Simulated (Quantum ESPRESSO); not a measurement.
# LiH (Fm-3m): a volume series of phonon spectra, part 2 of 8

Wanted: mode Grüneisen parameters of LiH and a free-energy fit over volumes.

Measurements to reproduce:
- heat capacity C_P per formula unit 28.1 J/mol/K and bulk modulus 33.7 GPa near room temperature (given in “High-Throughput Prediction of Finite-Temperature Properties using the Quasi-Harmonic Approximation”, 2016, arXiv:1603.06924)

Quantum ESPRESSO 7.5; DFT PBE, scalar-relativistic, plane waves, GBRV ultrasoft pseudopotentials.

So far. Step 2 (Probe on a coarse mesh): The start is under -1.6 GPa at this level and looks like an insulator or semiconductor on this mesh.

The database entry behind the starting cell differs from later determinations by our own check (the deuteride, about 0.2 % short), so it need not match the best structure at ambient conditions.

### 3. Relaxation

Phonons are second derivatives about a minimum, so cell and atoms are relaxed first, inside the symmetry of the start.

relax.in reads:

```
 &control
    calculation='vc-relax',
    prefix='x',
    outdir='./tmp',
    pseudo_dir='./pseudo',
    tprnfor=.true.,
    tstress=.true.,
    forc_conv_thr=2.0d-05,
    etot_conv_thr=1.0d-07,
    nstep=40,
 /
 &system
    ibrav=0,
    nat=2,
    ntyp=2,
    ecutwfc=45.0,
    ecutrho=270.0,
    occupations='fixed',
    nbnd=4,
 /
 &electrons
    conv_thr=1.0d-11,
    mixing_beta=0.7,
    electron_maxstep=100,
 /
 &ions
 /
 &cell
    press_conv_thr=0.1,
 /
ATOMIC_SPECIES
 Li      6.9400  Li.upf
 H       1.0080  H.upf
CELL_PARAMETERS angstrom
     0.000000000    2.036750000    2.036750000
     2.036750000    0.000000000    2.036750000
     2.036750000    2.036750000    0.000000000
ATOMIC_POSITIONS crystal
 Li     0.000000000   0.000000000   0.000000000
 H      0.500000000   0.500000000   0.500000000
K_POINTS automatic
 10 10 10 0 0 0
```

Started as:

```bash
$ OMP_NUM_THREADS=1 mpirun -n 4 pw.x -nk 4 -in relax.in > relax.out
```

What it wrote:

```text
[banner, memory and clock lines left out]
Program PWSCF v.7.5

     Message from routine setup:
     using ibrav=0 with symmetry is DISCOURAGED, use correct ibrav instead

     G-vector sticks info

     bravais-lattice index     =            0
     lattice parameter (alat)  =       5.4432  a.u.
     unit-cell volume          =     114.0354 (a.u.)^3
     number of atoms/cell      =            2
     number of atomic types    =            2
     number of electrons       =         4.00
     number of Kohn-Sham states=            4
     kinetic-energy cutoff     =      45.0000  Ry
     charge density cutoff     =     270.0000  Ry
     scf convergence threshold =      1.0E-11
     mixing beta               =       0.7000
     number of iterations used =            8  plain     mixing
     energy convergence thresh.=      1.0E-07
     force convergence thresh. =      2.0E-05
     press convergence thresh. =      1.0E-01
     Exchange-correlation=  SLA  PW   PBX  PBC
                           (   1   4   3   4   0   0   0)
     nstep                     =           40

     celldm(1)=   5.443166  celldm(2)=   0.000000  celldm(3)=   0.000000
     celldm(4)=   0.000000  celldm(5)=   0.000000  celldm(6)=   0.000000

     crystal axes: (cart. coord. in units of alat)
               a(1) = (   0.000000   0.707107   0.707107 )
               a(2) = (   0.707107   0.000000   0.707107 )
               a(3) = (   0.707107   0.707107   0.000000 )

     reciprocal axes: (cart. coord. in units 2 pi/alat)
               b(1) = ( -0.707107  0.707107  0.707107 )
               b(2) = (  0.707107 -0.707107  0.707107 )
               b(3) = (  0.707107  0.707107 -0.707107 )

     PseudoPot. # 1 for Li read from file:
     ./pseudo/Li.upf
     Pseudo is Ultrasoft, Zval =  3.0
     Using radial grid of  751 points,  5 beta functions with:
                l(1) =   0
                l(2) =   0
                l(3) =   0
                l(4) =   1
                l(5) =   1
     Q(r) pseudized with 10 coefficients,  rinner =    1.150   1.150   1.150

     PseudoPot. # 2 for H  read from file:
     ./pseudo/H.upf
     Pseudo is Ultrasoft, Zval =  1.0
     Using radial grid of  615 points,  2 beta functions with:
                l(1) =   0
                l(2) =   0
     Q(r) pseudized with  8 coefficients,  rinner =    0.700

     atomic species   valence    mass     pseudopotential
     Li                3.00     6.94000     Li( 1.00)
     H                 1.00     1.00800     H ( 1.00)

     48 Sym. Ops., with inversion, found

   Cartesian axes

     site n.     atom                  positions (alat units)
         1        Li     tau(   1) = (   0.0000000   0.0000000   0.0000000  )
         2        H      tau(   2) = (   0.7071068   0.7071068   0.7071068  )

     number of k points=    47
                       cart. coord. in units 2pi/alat
        k(    1) = (   0.0000000   0.0000000   0.0000000), wk =   0.0020000
        k(    2) = (   0.0707107   0.0707107  -0.0707107), wk =   0.0160000
        k(    3) = (   0.1414214   0.1414214  -0.1414214), wk =   0.0160000
        k(    4) = (   0.2121320   0.2121320  -0.2121320), wk =   0.0160000
        k(    5) = (   0.2828427   0.2828427  -0.2828427), wk =   0.0160000
        k(    6) = (  -0.3535534  -0.3535534   0.3535534), wk =   0.0080000
        k(    7) = (   0.1414214  -0.0000000   0.0000000), wk =   0.0120000
        k(    8) = (   0.2121320   0.0707107  -0.0707107), wk =   0.0480000
        k(    9) = (   0.2828427   0.1414214  -0.1414214), wk =   0.0480000
        k(   10) = (   0.3535534   0.2121320  -0.2121320), wk =   0.0480000
        k(   11) = (  -0.2828427  -0.4242641   0.4242641), wk =   0.0480000
        k(   12) = (  -0.2121320  -0.3535534   0.3535534), wk =   0.0480000
        k(   13) = (  -0.1414214  -0.2828427   0.2828427), wk =   0.0480000
        k(   14) = (  -0.0707107  -0.2121320   0.2121320), wk =   0.0480000
        k(   15) = (   0.0000000  -0.1414214   0.1414214), wk =   0.0240000
        k(   16) = (   0.2828427  -0.0000000   0.0000000), wk =   0.0120000
[...]
Dense  grid:     8609 G-vectors     FFT dimensions: (  30,  30,  30)

     Smooth grid:     4645 G-vectors     FFT dimensions: (  24,  24,  24)

     Initial potential from superposition of free atoms

     starting charge       3.5492, renormalised to       4.0000
     Starting wfcs are    6 randomized atomic wfcs

     per-process dynamical memory:    12.0 Mb

     Self-consistent Calculation

     iteration #  1     ecut=    45.00 Ry     beta= 0.70
     Davidson diagonalization with overlap
     ethr =  1.00E-02,  avg # of iterations =  3.0

     total energy              =     -15.68137630 Ry
     estimated scf accuracy    <       0.15315148 Ry

     iteration #  2     ecut=    45.00 Ry     beta= 0.70
     Davidson diagonalization with overlap
     ethr =  3.83E-03,  avg # of iterations =  1.1

     total energy              =     -15.69708170 Ry
     estimated scf accuracy    <       0.00382733 Ry

     iteration #  3     ecut=    45.00 Ry     beta= 0.70
     Davidson diagonalization with overlap
     ethr =  9.57E-05,  avg # of iterations =  2.6

     total energy              =     -15.69940664 Ry
     estimated scf accuracy    <       0.00012888 Ry

     iteration #  4     ecut=    45.00 Ry     beta= 0.70
     Davidson diagonalization with overlap
     ethr =  3.22E-06,  avg # of iterations =  3.9

     total energy              =     -15.69945224 Ry
     estimated scf accuracy    <       0.00000226 Ry

     iteration #  5     ecut=    45.00 Ry     beta= 0.70
     Davidson diagonalization with overlap
     ethr =  5.66E-08,  avg # of iterations =  2.9

     total energy              =     -15.69945381 Ry
     estimated scf accuracy    <       0.00000008 Ry

     iteration #  6     ecut=    45.00 Ry     beta= 0.70
     Davidson diagonalization with overlap
     ethr =  2.07E-09,  avg # of iterations =  2.5

     total energy              =     -15.69945385 Ry
     estimated scf accuracy    <          8.9E-09 Ry

     iteration #  7     ecut=    45.00 Ry     beta= 0.70
     Davidson diagonalization with overlap
     ethr =  2.22E-10,  avg # of iterations =  1.3

     total energy              =     -15.69945384 Ry
     estimated scf accuracy    <       0.00000001 Ry

     iteration #  8     ecut=    45.00 Ry     beta= 0.70
     Davidson diagonalization with overlap
     ethr =  2.22E-10,  avg # of iterations =  1.1

     total energy              =     -15.69945384 Ry
     estimated scf accuracy    <          8.3E-10 Ry

     iteration #  9     ecut=    45.00 Ry     beta= 0.70
[...]
b(2) = (  0.718863 -0.718863  0.718863 )
               b(3) = (  0.718863  0.718863 -0.718863 )

     PseudoPot. # 1 for Li read from file:
     ./pseudo/Li.upf
     Pseudo is Ultrasoft, Zval =  3.0
     Using radial grid of  751 points,  5 beta functions with:
                l(1) =   0
                l(2) =   0
                l(3) =   0
                l(4) =   1
                l(5) =   1
     Q(r) pseudized with 10 coefficients,  rinner =    1.150   1.150   1.150

     PseudoPot. # 2 for H  read from file:
     ./pseudo/H.upf
     Pseudo is Ultrasoft, Zval =  1.0
     Using radial grid of  615 points,  2 beta functions with:
                l(1) =   0
                l(2) =   0
     Q(r) pseudized with  8 coefficients,  rinner =    0.700

     atomic species   valence    mass     pseudopotential
     Li                3.00     6.94000     Li( 1.00)
     H                 1.00     1.00800     H ( 1.00)

     48 Sym. Ops., with inversion, found

   Cartesian axes

     site n.     atom                  positions (alat units)
         1        Li     tau(   1) = (  -0.0000000  -0.0000000   0.0000000  )
         2        H      tau(   2) = (   0.6955429   0.6955429   0.6955429  )

     number of k points=    47
                       cart. coord. in units 2pi/alat
[...]
k(   40) = (  -0.0000000  -0.2875451   0.4313177), wk =   0.0480000
        k(   41) = (  -0.1437726  -0.5750903   0.7188629), wk =   0.0480000
        k(   42) = (  -0.0718863  -0.5032040   0.6469766), wk =   0.0960000
        k(   43) = (  -0.0000000  -0.4313177   0.5750903), wk =   0.0480000
        k(   44) = (  -0.7188629   0.1437726  -0.0000000), wk =   0.0240000
        k(   45) = (  -0.1437726  -0.4313177   0.7188629), wk =   0.0480000
        k(   46) = (  -0.0718863  -0.3594314   0.6469766), wk =   0.0480000
        k(   47) = (  -0.7188629   0.2875451  -0.0000000), wk =   0.0240000

     Dense  grid:     8099 G-vectors     FFT dimensions: (  30,  30,  30)

     Smooth grid:     4477 G-vectors     FFT dimensions: (  24,  24,  24)

     Initial potential from superposition of free atoms

     starting charge       3.5492, renormalised to       4.0000
     Starting wfcs are    6 randomized atomic wfcs

     per-process dynamical memory:    12.5 Mb

     Self-consistent Calculation

[...]
total energy              =     -15.69717922 Ry
[...]
iteration #  3     ecut=    45.00 Ry     beta= 0.70
     Davidson diagonalization with overlap
     ethr =  9.53E-05,  avg # of iterations =  2.4

     total energy              =     -15.69971690 Ry
     estimated scf accuracy    <       0.00015591 Ry

     iteration #  4     ecut=    45.00 Ry     beta= 0.70
     Davidson diagonalization with overlap
     ethr =  3.90E-06,  avg # of iterations =  3.1

     total energy              =     -15.69976957 Ry
     estimated scf accuracy    <       0.00000275 Ry

     iteration #  5     ecut=    45.00 Ry     beta= 0.70
     Davidson diagonalization with overlap
     ethr =  6.89E-08,  avg # of iterations =  3.2

     total energy              =     -15.69977190 Ry
     estimated scf accuracy    <       0.00000005 Ry

     iteration #  6     ecut=    45.00 Ry     beta= 0.70
     Davidson diagonalization with overlap
     ethr =  1.36E-09,  avg # of iterations =  2.5

     total energy              =     -15.69977193 Ry
     estimated scf accuracy    <       0.00000001 Ry

     iteration #  7     ecut=    45.00 Ry     beta= 0.70
     Davidson diagonalization with overlap
     ethr =  3.03E-10,  avg # of iterations =  1.1

     total energy              =     -15.69977193 Ry
     estimated scf accuracy    <          1.0E-09 Ry

     iteration #  8     ecut=    45.00 Ry     beta= 0.70
     Davidson diagonalization with overlap
     ethr =  2.62E-11,  avg # of iterations =  1.8

     total energy              =     -15.69977193 Ry
     estimated scf accuracy    <          1.1E-11 Ry

     iteration #  9     ecut=    45.00 Ry     beta= 0.70
     Davidson diagonalization with overlap
     ethr =  2.83E-13,  avg # of iterations =  3.6

     total energy              =     -15.69977193 Ry
     estimated scf accuracy    <          3.1E-12 Ry

     iteration # 10     ecut=    45.00 Ry     beta= 0.70
     Davidson diagonalization with overlap
     ethr =  1.00E-13,  avg # of iterations =  1.0

     End of self-consistent calculation

          k = 0.0000 0.0000 0.0000 (   537 PWs)   bands (ev):

[...]
k = 0.2875 0.2875-0.2875 (   559 PWs)   bands (ev):

[...]
k = 0.1438-0.0000 0.0000 (   544 PWs)   bands (ev):

[...]
k = 0.2157 0.0719-0.0719 (   555 PWs)   bands (ev):

[...]
k = 0.2875 0.1438-0.1438 (   553 PWs)   bands (ev):

[...]
k = 0.3594 0.2157-0.2157 (   555 PWs)   bands (ev):

[...]
k = 0.2875-0.0000 0.0000 (   564 PWs)   bands (ev):

[...]
k = 0.3594 0.0719-0.0719 (   556 PWs)   bands (ev):

[...]
k = 0.4313 0.1438-0.1438 (   549 PWs)   bands (ev):

[...]
k = 0.4313-0.0000 0.0000 (   556 PWs)   bands (ev):

[...]
k = 0.5032 0.0719-0.0719 (   559 PWs)   bands (ev):

[...]
k = 0.5751-0.0000 0.0000 (   556 PWs)   bands (ev):

[...]
k =-0.7189 0.0000-0.0000 (   556 PWs)   bands (ev):

[...]
k = 0.2875 0.1438 0.0000 (   559 PWs)   bands (ev):

[...]
k = 0.3594 0.2157-0.0719 (   554 PWs)   bands (ev):

[...]
k = 0.4313 0.1438 0.0000 (   557 PWs)   bands (ev):

[...]
k =-0.1438-0.4313 0.5751 (   549 PWs)   bands (ev):

[...]
k =-0.0719-0.3594 0.5032 (   551 PWs)   bands (ev):

[...]
k =-0.0000-0.2875 0.4313 (   552 PWs)   bands (ev):

   -43.5651  -1.8866   8.3694   8.5229

          k =-0.1438-0.5751 0.7189 (   551 PWs)   bands (ev):

   -43.5570  -0.7293   5.8302   9.7309

          k =-0.0719-0.5032 0.6470 (   553 PWs)   bands (ev):

   -43.5532   0.0658   4.9631   8.1997

          k =-0.0000-0.4313 0.5751 (   548 PWs)   bands (ev):

   -43.5536  -0.0808   5.4569   7.4017

          k =-0.7189 0.1438-0.0000 (   552 PWs)   bands (ev):

   -43.5519   0.5555   3.9891   9.3664

          k =-0.1438-0.4313 0.7189 (   549 PWs)   bands (ev):

   -43.5554  -0.4783   6.3567   7.2735

          k =-0.0719-0.3594 0.6470 (   544 PWs)   bands (ev):

   -43.5530   0.0311   5.8736   6.6297

          k =-0.7189 0.2875-0.0000 (   542 PWs)   bands (ev):

   -43.5517   0.4290   5.0895   6.9070

     highest occupied, lowest unoccupied level (ev):     0.6371    3.6212

!    total energy              =     -15.69977193 Ry
     estimated scf accuracy    <          8.9E-14 Ry

     The total energy is the sum of the following terms:
     one-electron contribution =      -7.94185483 Ry
     hartree contribution      =       3.31925651 Ry
     xc contribution           =      -4.15857489 Ry
     ewald contribution        =      -6.91859872 Ry

     convergence has been achieved in  10 iterations

     Forces acting on atoms (cartesian axes, Ry/au):

     atom    1 type  1   force =    -0.00000000    0.00000000   -0.00000000
     atom    2 type  2   force =    -0.00000000    0.00000000   -0.00000000

     Total force =     0.000000     Total SCF correction =     0.000000

     Computing stress (Cartesian axis) and pressure

          total   stress  (Ry/bohr**3)                   (kbar)     P=        0.00
   0.00000003  -0.00000000  -0.00000000            0.00       -0.00       -0.00
  -0.00000000   0.00000003  -0.00000000           -0.00        0.00       -0.00
  -0.00000000   0.00000000   0.00000003           -0.00        0.00        0.00

     XML data file, charge density, pseudopotentials, collected wavefunctions
```

It took 3.4 s on 4 MPI ranks of Arm Neoverse V2, shared host; 13 s of CPU time.

Relaxation path:

```csv
step,energy less that of the first step (eV),largest force (eV/Å),volume (Å³)
1,0.0000,0.0000,16.90
2,-0.0013,0.0000,16.76
3,-0.0029,0.0000,16.55
4,-0.0042,0.0000,16.23
5,-0.0044,0.0000,16.08
6,-0.0044,0.0000,16.08
7,-0.0043,0.0000,16.08
```

```csv
"conventional cell, symmetrised",before,after,change
a (Å),4.074,4.007,-1.6 %
b (Å),4.074,4.007,-1.6 %
c (Å),4.074,4.007,-1.6 %
volume (Å³/atom),8.45,8.04,-4.8 %
```

The relaxed structure:

```
Li H
1.0
     0.00000    2.00344    2.00344
     2.00344    0.00000    2.00344
     2.00344    2.00344    0.00000
Li H
1 1
Direct
  0.00000 0.00000 0.00000
  0.50000 0.50000 0.50000
```

This step gave:

* volume per atom: 8.041 Å³
* pressure: 0 GPa
* gap on the k-mesh: 2.984 eV

After the last step pw.x solved the final cell once more on a basis chosen for it, which moves the energy without moving the atoms.

[end of part 2 of 8]

[Logs are printed without paths, hosts, clocks, repeated set-up lines and the standing remarks that a program may print on its own settings, such as how far it seeks lower states.]

[Hosts, paths, dates, database ids (printed as entryN), source tags and the programs' standing remarks are cut or masked in the printed files.]

[A step with changed settings may run another functional than the one named; its input shows which.]

[Pressures of single members of a volume series are the stress at the run's cutoff; with an incomplete basis they can lie off −dE/dV of the same runs, and they are not shown converged.]
